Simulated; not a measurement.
Computed results, one entry a study.

## HfB2 (P6/mmm): electron–phonon coupling and resistivity

The structure is hexagonal, space group P6/mmm (No. 191). The conventional cell has a = 3.144 Å, b = 3.144 Å, c = 3.490 Å, α = 90.00°, β = 90.00°, γ = 120.00°. Nearest to Hf lie 12 B at 2.52 Å. Nearest to B lie 3 B at 1.82 Å and 6 Hf at 2.52 Å. Farther neighbours are not listed.

- method: DFT PBE, scalar-relativistic, plane waves, PAW; PAW set soft_1
- program: unnamed code
- settings of one run: cutoff 420 eV, 9×9×6 k-mesh, Methfessel-Paxton occupations, smearing width 0.2 eV, 12×12×12 scattering mesh, 3×3×2 q-mesh, PAW set soft 1
- cost: 8 runs, 22 min in all on 4 threads of Arm Neoverse V1, shared host (the runs of this entry)
- notes: The program’s warnings: eigensolver not converged and phonon interpolation lacks quadrupole term. The resistivity is not converged: the component that moves most changes by 17 % between the two finest meshes at 300 K. No spin–orbit coupling, which matters for Hf. In the run quoted no mode is imaginary at the wavevectors of the 3×3×2 mesh; wavevectors off that mesh are interpolated. Only scattering by harmonic phonons counts; impurities, grain boundaries and thermal expansion are left out.
- run: PBE, q 3×3×2, k 9×9×6, scattering 12×12×12
- coupling constant λ: 0.123
- log mean phonon energy ħω_log: 38.2 meV
- states at the Fermi level: 0.128 states/eV/spin/cell
- resistivity at 300 K: 5.23, 5.23, 5.75 μΩ cm (xx, yy, zz)
- Drude plasma energy: 4.49, 4.49, 4.52 eV (xx, yy, zz)
- resistivity times mean free path: 23.5, 23.5, 23.2 × 10⁻¹⁶ Ω m² (xx, yy, zz)
- Hall coefficient at 300 K: -211, -211, -120 (field along x, y, z) × 10⁻¹¹ m³/C
- change between its two finest scattering meshes: λ 7 %, resistivity at 300 K 17 %
- time of that run: 95 s

On the last rung that gave a resistivity at the base settings (q 3×3×2, k 9×9×6, scattering 12×12×12), HfB2 (P6/mmm) has λ = 0.12 and a phonon-limited resistivity of 5.40 μΩ cm at 300 K. Twice the integral of α²F/ω over this curve gives λ = 0.12, half of it from below 24.6 meV.

[Hosts, paths, dates, database ids (printed as entryN), source tags and the programs' standing remarks are cut or masked in the printed files.]
